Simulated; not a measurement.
# Magnetic state of MnPt from several starts

Aim: find out whether MnPt carries moments, and which collinear order costs least.

Main program and level: unnamed code; PBE; plane-wave spin-polarised DFT, collinear, default PAW files, self-consistent single point.

## 1. Set-up

Symmetry: P4/mmm, No. 123, tetragonal system. Conventional cell: a = 2.830 Å, b = 2.830 Å, c = 3.660 Å, α = 90.00°, β = 90.00°, γ = 90.00°. Mn has 8 Pt at 2.71 Å and 4 Mn at 2.83 Å nearest. Nearest to Pt lie 8 Mn at 2.71 Å and 4 Pt at 2.83 Å. Farther neighbours are not listed.

Coordinates:

```cif
data_structure
_symmetry_space_group_name_H-M 'P4/mmm'
_symmetry_Int_Tables_number 123
_cell_length_a 2.8300
_cell_length_b 2.8300
_cell_length_c 3.6600
_cell_angle_alpha 90.000
_cell_angle_beta 90.000
_cell_angle_gamma 90.000
_cell_volume 29.31
loop_
_atom_site_label
_atom_site_type_symbol
_atom_site_symmetry_multiplicity
_atom_site_Wyckoff_symbol
_atom_site_fract_x
_atom_site_fract_y
_atom_site_fract_z
_atom_site_occupancy
Mn1 Mn 1 a 0.00000 0.00000 0.00000 1
Pt1 Pt 1 d 0.50000 0.50000 0.50000 1
```

## 2. Run 1 (ferro +)

A self-consistent run from these starting moments shows which magnetic state they lead to.

All moments start parallel, the simplest order.

Input file input.yaml:

```yaml
crystal:
  lattice:
    - [2.83, 0.0, 0.0]
    - [0.0, 2.83, 0.0]
    - [0.0, 0.0, 3.66]
  atoms:
    - { symbol: Mn, position: [0.0, 0.0, 0.0], spin: 3.5 }
    - { symbol: Pt, position: [0.5, 0.5, 0.5] }
magnetization:
  spin_polarized: true
kpoints:
  mp_grid: { grid: [14, 14, 10] }
hamiltonian:
  xc: pbe
scf:
  occupations: { method: fermi_dirac, width: 0.15 }
  lower_state_search: "off"
checkpoint:
  write: ground.run
  compress: false
  write_wavefunctions: false
  write_every: 100000
```

The run is started by

```
dft run input.yaml --threads 2 --pin off --max-ram 5120MiB --backend cpu --events-out ev --progress --plain --runs-dir out
```

Numbers of over 12 decimals in the logs are rounded to 6 here.

Output:

```text
Engine: dft, aarch64-unknown-linux-gnu
Pseudopotentials: kind: paw
Pseudopotential: Mn, paw, valence charge 15, recommended cutoff 420 eV (normal), Mn.paw
Pseudopotential: Pt, paw, valence charge 18, recommended cutoff 420 eV (normal), Pt.paw
Functional definition: PBE
  parameter kappa = 0.804
  parameter beta = 0.066725
  exchange = pbe_x(kappa = kappa, mu = beta*pi^2/3)
  correlation = pbe_c(beta = beta)
Crystal: 2 atoms, lattice volume = 29.313 Å³
Basis set: ecut = 420 eV, 545 PW (Γ)
Bands: 23, of which v1, the nominal top of the filled ones, is band 17 counted from 1 (16 counted from 0)
Symmetry: 16 space group operations
Space group: P4/mmm (ITA 123), of the structure as read, at distance tolerance 3.1e-5 Å
Magnetic group: BNS 123.339 (UNI 999), of the structure as read, at distance tolerance 3.1e-5 Å
k-points: 216 of 1960
Non-local potential: Mn, projectors of the file, l = 0: 3, l = 1: 2, l = 2: 3, l = 3: 1
Non-local potential: Pt, projectors of the file, l = 0: 3, l = 1: 2, l = 2: 2, l = 3: 1
PAW form: soft (Blöchl's): semilocal exchange-correlation on the pseudo side does not see the compensation charge
PAW one-centre angular grid: Mn, 590 points (default); XC on 64 Gauss nodes
PAW one-centre angular grid: Pt, 590 points (default); XC on 64 Gauss nodes
Initial density: superposition of atomic densities (chi_scale 0.1, normalization cell)
Starting moments: Σ|m| = 3.5 μB on 1 of 2 sites
Initial wavefunctions: pseudopotential atomic-orbital guess
Functional: x = pbe(κ = 0.804, μ = 0.219515), c = pbe(β = 0.066725)
SCF iter   1: F=—  HF=-16424.303529 eV  |F-HF|=—  |Δ(HF+E_count)|=         —  Δρ=1.31e-1 (↑8.50e-2 ↓1.31e-1)  dr2=2.09e1  dr2_m=2.90e-1  M=2.730 μB ∫|m|=2.852 μB  β_m=0.30  ethr=3.10e-3  ⟨swp⟩=4.2  Hψ=35824  notcnv=0
preconditioner: auto → none  [metal: Δε(μ)=0.004 eV  Ē_g=8.794 eV  σ=0.150 eV  W_gap=0.01  n_scr=6 (ndim 8)  ℏωp=28.3 eV  f_vac=0.000  D(μ)=2.87/eV (n_scr^D=36)  sad-step TF]
SCF iter   2: F=—  HF=-16422.736174 eV  |F-HF|=—  |Δ(HF+E_count)|=    1.57e0  Δρ=4.67e-2 (↑4.21e-2 ↓4.67e-2)  dr2=1.54e0  dr2_m=4.25e-2  M=3.630 μB ∫|m|=3.670 μB  β_m=0.30  ethr=3.10e-3  ⟨swp⟩=3.5  Hψ=22560  notcnv=0  defer=28
SCF iter   3: F=—  HF=-16422.441867 eV  |F-HF|=—  |Δ(HF+E_count)|=   2.94e-1  Δρ=2.35e-2 (↑2.15e-2 ↓2.35e-2)  dr2=4.80e-2  dr2_m=1.13e-1  M=3.799 μB ∫|m|=3.850 μB  β_m=0.30  ethr=3.10e-3  ⟨swp⟩=2.4  Hψ=18570  notcnv=0  defer=26
SCF iter   4: F=—  HF=-16422.462911 eV  |F-HF|=—  |Δ(HF+E_count)|=   2.10e-2  Δρ=2.01e-2 (↑2.01e-2 ↓1.99e-2)  dr2=1.16e-2  dr2_m=9.87e-2  M=3.883 μB ∫|m|=3.940 μB  β_m=0.30  ethr=1.46e-4  ⟨swp⟩=1.6  Hψ=11374  notcnv=0  defer=26
Mixer restart at iter 4: flushing history
spin-set hold released at iteration 4 (the charge has settled, or the pull on large starting moments outlasts its swing): the magnetisation degrees of freedom join the quasi-Newton model from the next iteration; the mixer history was flushed
SCF iter   5: F=—  HF=-16422.481034 eV  |F-HF|=—  |Δ(HF+E_count)|=   1.81e-2  Δρ=1.72e-2 (↑1.60e-2 ↓1.72e-2)  dr2=7.80e-3  dr2_m=6.99e-2  M=3.932 μB ∫|m|=3.994 μB  β_m=0.49  ethr=3.50e-5  ⟨swp⟩=1.1  Hψ=10036  notcnv=0  defer=26
SCF iter   6: F=—  HF=-16422.583825 eV  |F-HF|=—  |Δ(HF+E_count)|=   1.03e-1  Δρ=2.14e-2 (↑2.14e-2 ↓1.94e-2)  dr2=6.54e-1  dr2_m=2.92e-3  M=3.959 μB ∫|m|=4.051 μB  β_m=0.21  ethr=2.36e-5  ⟨swp⟩=2.1  Hψ=19381  notcnv=0  defer=26  recentre
SCF iter   7: F=—  HF=-16422.508246 eV  |F-HF|=—  |Δ(HF+E_count)|=   7.56e-2  Δρ=8.01e-3 (↑8.01e-3 ↓7.62e-3)  dr2=4.85e-4  dr2_m=1.61e-2  M=4.020 μB ∫|m|=4.098 μB  β_m=0.48  ethr=2.36e-5  ⟨swp⟩=2.0  Hψ=22779  notcnv=0  defer=30
SCF iter   8: F=—  HF=-16422.514651 eV  |F-HF|=—  |Δ(HF+E_count)|=   6.41e-3  Δρ=4.53e-4 (↑4.53e-4 ↓3.97e-4)  dr2=8.39e-5  dr2_m=3.20e-5  M=4.089 μB ∫|m|=4.179 μB  β_m=0.65  ethr=1.47e-6  ⟨swp⟩=2.0  Hψ=17443  notcnv=0  defer=30
SCF iter   9: F=—  HF=-16422.514709 eV  |F-HF|=—  |Δ(HF+E_count)|=   5.80e-5  Δρ=2.82e-4 (↑2.82e-4 ↓1.37e-4)  dr2=2.23e-5  dr2_m=9.47e-6  M=4.089 μB ∫|m|=4.180 μB  β_m=0.78  ethr=2.54e-7  ⟨swp⟩=2.4  Hψ=16885  notcnv=0  defer=30
SCF iter  10: F=—  HF=-16422.514718 eV  |F-HF|=—  |Δ(HF+E_count)|=   8.90e-6  Δρ=1.13e-4 (↑1.13e-4 ↓8.06e-5)  dr2=5.05e-6  dr2_m=1.17e-6  M=4.092 μB ∫|m|=4.182 μB  β_m=0.68  ethr=6.76e-8  ⟨swp⟩=2.6  Hψ=15420  notcnv=0  defer=30
SCF iter  11: F=—  HF=-16422.514717 eV  |F-HF|=—  |Δ(HF+E_count)|=   1.05e-6  Δρ=6.00e-5 (↑6.00e-5 ↓2.54e-5)  dr2=6.17e-7  dr2_m=3.85e-7  M=4.092 μB ∫|m|=4.182 μB  β_m=0.65  ethr=1.53e-8  ⟨swp⟩=2.2  Hψ=15266  notcnv=0  defer=30
SCF iter  12: F=—  HF=-16422.514717 eV  |F-HF|=—  |Δ(HF+E_count)|=   6.71e-8  Δρ=1.57e-5 (↑1.15e-5 ↓1.57e-5)  dr2=1.78e-7  dr2_m=2.14e-8  M=4.092 μB ∫|m|=4.182 μB  β_m=0.72  ethr=1.87e-9  ⟨swp⟩=2.3  Hψ=14290  notcnv=0  defer=30
SCF iter  13: F=-16422.514717 eV  HF=-16422.514717 eV  |F-HF|=1.81e-8  |Δ(HF+E_count)|=   1.15e-8  Δρ=6.11e-6 (↑1.88e-6 ↓6.11e-6)  dr2=2.13e-8  dr2_m=1.72e-9  M=4.092 μB ∫|m|=4.182 μB  ethr=3.03e-10  ⟨swp⟩=2.0  Hψ=18836  notcnv=0
SCF 1 converged in 13 iterations: F = -16422.514717 eV  dr2 = 2.13e-8
  greatest PAW one-centre occupation: 1.002 electrons in one spin orbital (limit 2), on the Mn atom at site 0 (counted from 0), in its partial waves of l = 1
SCF converged after 13 iterations
Magnetization: 4.0915 μB (18.5458 up, 14.4542 down)
Absolute magnetization: 4.1826 μB (∫|ρ↑−ρ↓|, with the PAW one-centre terms)
Spin contamination: 0.0971 ħ² per cell (⟨S²⟩ above its minimum at these occupations)
Per-site moments (μB) at R_I (Å): [(3.669728, 1.118579), (0.343685, 1.118579)]
Free energy (F): -16422.514717 eV
Harris-Foulkes:  -16422.514717 eV  (|F-HF|=1.81e-8)
Internal energy: -16422.404157 eV  (E = F + TS)
E sigma→0 (E₀):  -16422.459437 eV
Entropy (-TS):   -0.110560 eV (-55.280 meV/atom)
Fermi energy:    19.449508 eV
--- Per-component energies (eV) ---
  E_band       = -370.433498
  E_kinetic    = 939.527177
  E_local      = -3342.359668  (includes V_loc(G=0)·N_el)
  E_nonlocal   = 446.383985
  E_hartree    = 1312.858738
  E_xc         = -374.995094
  E_vxc        = -447.680009  (∫ρ·V_xc dr)
  E_paw        = -10757.273735  (= ΣΔE_a)
  E_vpaw       = -592.024906  (= ΣTr[D̂ρ^β])
  E_aug_tail   = 0.000181  (compensation charges beyond the density's cutoff)
  E_ewald      = -4646.545741
  E_smearing   = -0.110560  (= −TS)
  E_closure    = -0.000000  (closes the sum)
  Σ components = -16422.514717   (vs F -16422.514717, Δ=0.00e0)
```

The job ended after 12 s (2 threads of Arm Neoverse V1, shared host; peak memory 0.45 GiB).

Site moment by atom:

```tsv
atom	site moment (μB)
Mn1	3.67
Pt2	0.34
```

The run ends ferromagnetic, with moments up to 3.67 μB.

## 3. Run 2 (antiferro q=(0,1/2,1/2) +−)

Wavevectors q are in fractions of the reciprocal vectors of the first cell as typed.

Now an order with opposed moments, at the same cutoff and smearing.

The cell is doubled to 4 atoms to hold this order.

input.yaml, the sections that differ from step 2:

```yaml
crystal:
  lattice:
    - [2.83, 0.0, 0.0]
    - [0.0, 5.66, 0.0]
    - [0.0, 2.83, 3.66]
  atoms:
    - { symbol: Mn, position: [0.0, 0.0, 0.0], spin: 3.5 }
    - { symbol: Mn, position: [0.0, 0.5, 0.0], spin: -3.5 }
    - { symbol: Pt, position: [0.5, 0.0, 0.5] }
    - { symbol: Pt, position: [0.5, 0.5, 0.5] }
kpoints:
  mp_grid: { grid: [13, 10, 10] }
# magnetization, hamiltonian, scf, checkpoint: as in step 2
```

Output:

```text
band count auto-derived: 45 (N_el = 66.0; filled up to band 33; 44 by the electrons, moments and atoms)
[...]
Crystal: 4 atoms, lattice volume = 58.625 Å³
Basis set: ecut = 420 eV, 1117 PW (Γ)
Bands: 45, of which v1, the nominal top of the filled ones, is band 33 counted from 1 (32 counted from 0)
Symmetry: 8 space group operations
[...]
k-points: 217 of 1300
[...]
Starting moments: Σ|m| = 7 μB on 2 of 4 sites
Starting magnetic order: antiferromagnet; a translation exchanges its spin sublattices: spin-degenerate at every k-point
[...]
SCF iter   1: F=—  HF=-32848.627011 eV  |F-HF|=—  |Δ(HF+E_count)|=         —  Δρ=1.08e-1 (↑1.08e-1 ↓1.08e-1)  dr2=3.97e1  dr2_m=5.53e-1  M=0.000 μB ∫|m|=5.698 μB  β_m=0.30  ethr=3.10e-3  ⟨swp⟩=5.1  Hψ=30949  notcnv=0  defer=142
[...]
spin=Collinear: Kerker preconditioning applied to the charge; magnetization (m = ρ↑ − ρ↓) channel mixes plain (no charge-response kernel on spin).
SCF iter   2: F=—  HF=-32845.644880 eV  |F-HF|=—  |Δ(HF+E_count)|=    2.98e0  Δρ=4.33e-2 (↑4.33e-2 ↓4.33e-2)  dr2=3.10e0  dr2_m=2.94e-2  M=0.000 μB ∫|m|=7.023 μB  β_m=0.30  ethr=3.10e-3  ⟨swp⟩=3.2  Hψ=20103  notcnv=0  defer=298
[...]
SCF iter  12: F=-32845.129264 eV  HF=-32845.129264 eV  |F-HF|=2.31e-9  |Δ(HF+E_count)|=   4.64e-8  Δρ=1.71e-6 (↑1.71e-6 ↓1.71e-6)  dr2=4.94e-9  dr2_m=2.35e-10  M=0.000 μB ∫|m|=7.727 μB  ethr=1.52e-10  ⟨swp⟩=1.9  Hψ=22122  notcnv=0
SCF 1 converged in 12 iterations: F = -32845.129264 eV  dr2 = 4.94e-9
[...]
SCF converged after 12 iterations
Magnetization: 0.0000 μB (33.0000 up, 33.0000 down)
Absolute magnetization: 7.7274 μB (∫|ρ↑−ρ↓|, with the PAW one-centre terms)
[...]
Per-site moments (μB) at R_I (Å): [(3.634663, 1.118579), (-3.634663, 1.118579), (3.4060526983471933e-16, 1.118579), (-3.4060526983471933e-16, 1.118579)]
Free energy (F): -32845.129264 eV
[...]
Internal energy: -32844.906441 eV  (E = F + TS)
E sigma→0 (E₀):  -32845.017853 eV
Entropy (-TS):   -0.222822 eV (-55.706 meV/atom)
Fermi energy:    19.603126 eV
[...]
```

The job ended after 24 s (2 threads; peak memory 0.82 GiB; 47 s of CPU time).

Site moment by atom:

```tsv
atom	site moment (μB)
Mn1	3.63
Mn2	-3.63
Pt3	0.00
Pt4	0.00
```

The run ends antiferromagnetic, with moments up to 3.63 μB, 25.0 meV an atom below the first run in free energy.

## 4. Order 3, typed as antiferro q=(0,1/2,0) +−

The density is converged from the given moments; the state reached depends on that start.

The cell is doubled to 4 atoms to hold this order.

This run holds the same structure in another cell (c 4.626 → 3.660 Å, α 52.3 → 90.0°).

input.yaml, the sections that differ from step 3:

```yaml
crystal:
  lattice:
    - [2.83, 0.0, 0.0]
    - [0.0, 5.66, 0.0]
    - [0.0, 0.0, 3.66]
  atoms:
    - { symbol: Mn, position: [0.0, 0.0, 0.0], spin: 3.5 }
    - { symbol: Mn, position: [0.0, 0.5, 0.0], spin: -3.5 }
    - { symbol: Pt, position: [0.5, 0.25, 0.5] }
    - { symbol: Pt, position: [0.5, 0.75, 0.5] }
kpoints:
  mp_grid: { grid: [14, 7, 10] }
# magnetization, hamiltonian, scf, checkpoint: as in step 3
```

Output:

```text
[...]
Crystal: 4 atoms, lattice volume = 58.625 Å³
Basis set: ecut = 420 eV, 1127 PW (Γ)
Bands: 45, of which v1, the nominal top of the filled ones, is band 33 counted from 1 (32 counted from 0)
Symmetry: 8 space group operations
[...]
k-points: 192 of 980
[...]
Starting moments: Σ|m| = 7 μB on 2 of 4 sites
[...]
Absolute magnetization: 7.8736 μB (∫|ρ↑−ρ↓|, with the PAW one-centre terms)
[...]
Per-site moments (μB) at R_I (Å): [(3.662370, 1.118579), (-3.662370, 1.118579), (-1.1405966898103153e-16, 1.118579), (1.28518808672591e-16, 1.118579)]
Free energy (F): -32845.442620 eV
[...]
Internal energy: -32845.299534 eV  (E = F + TS)
E sigma→0 (E₀):  -32845.371077 eV
Entropy (-TS):   -0.143086 eV (-35.771 meV/atom)
Fermi energy:    19.440114 eV
[...]
[key lines of the parts left out:]
SCF converged after 11 iterations
Magnetization: 0.0000 μB (33.0000 up, 33.0000 down)
```

Run time: 19 s. Hardware: 2 threads; peak memory 0.76 GiB.

Site moment by atom:

```tsv
atom	site moment (μB)
Mn1	3.66
Mn2	-3.66
Pt3	0.00
Pt4	0.00
```

The run ends antiferromagnetic, with moments up to 3.66 μB, 103 meV an atom below the first run in free energy.

## 5. Start 4: antiferro q=(1/2,1/2,1/2) +−

This order needs a doubled cell of 4 atoms.

This run holds the same structure in another cell (a 2.830 → 5.660 Å, b 5.660 → 4.002 Å, c 3.660 → 4.626 Å, α 90.0 → 64.4°, β 90.0 → 52.3°, γ 90.0 → 45.0°).

input.yaml, the sections that differ from step 4:

```yaml
crystal:
  lattice:
    - [5.66, 0.0, 0.0]
    - [2.83, 2.83, 0.0]
    - [2.83, 0.0, 3.66]
  atoms:
    - { symbol: Mn, position: [0.0, 0.0, 0.0], spin: 3.5 }
    - { symbol: Mn, position: [0.5, 0.0, 0.0], spin: -3.5 }
    - { symbol: Pt, position: [0.75, 0.5, 0.5] }
    - { symbol: Pt, position: [0.25, 0.5, 0.5] }
kpoints:
  mp_grid: { grid: [13, 13, 13] }
# magnetization, hamiltonian, scf, checkpoint: as in step 4
```

Output:

```text
[...]
Crystal: 4 atoms, lattice volume = 58.625 Å³
Basis set: ecut = 420 eV, 1129 PW (Γ)
Bands: 45, of which v1, the nominal top of the filled ones, is band 33 counted from 1 (32 counted from 0)
Symmetry: 16 space group operations
[...]
k-points: 196 of 2197
[...]
Starting moments: Σ|m| = 7 μB on 2 of 4 sites
[...]
Absolute magnetization: 7.6831 μB (∫|ρ↑−ρ↓|, with the PAW one-centre terms)
[...]
Per-site moments (μB) at R_I (Å): [(3.616907, 1.118579), (-3.616907, 1.118579), (6.412676269073797e-18, 1.118579), (-6.412676269073841e-18, 1.118579)]
Free energy (F): -32845.527390 eV
[...]
Internal energy: -32845.370296 eV  (E = F + TS)
E sigma→0 (E₀):  -32845.448843 eV
Entropy (-TS):   -0.157095 eV (-39.274 meV/atom)
Fermi energy:    19.385622 eV
[...]
[key lines of the parts left out:]
SCF converged after 11 iterations
Magnetization: 0.0000 μB (33.0000 up, 33.0000 down)
```

Wall time 20 s (2 threads); peak memory 0.78 GiB; 38 s of CPU time.

The run ends antiferromagnetic, with moments up to 3.62 μB, 124 meV an atom below the first run in free energy.

(Part 1 of 2 ends here.)

[Logs and program files are shortened in this print: banners, set-up blocks, solver, clock and traceback lines can be left out without a mark of their own.]

[Logs are printed without paths, hosts, clocks, repeated set-up lines and the standing remarks that a program may print on its own settings, such as how far it seeks lower states.]

[Hosts, paths, dates, database ids (printed as entryN), source tags and the programs' standing remarks are cut or masked in the printed files.]

[Where a cell is said to come from a database of computed structures, the database is the Materials Project.]
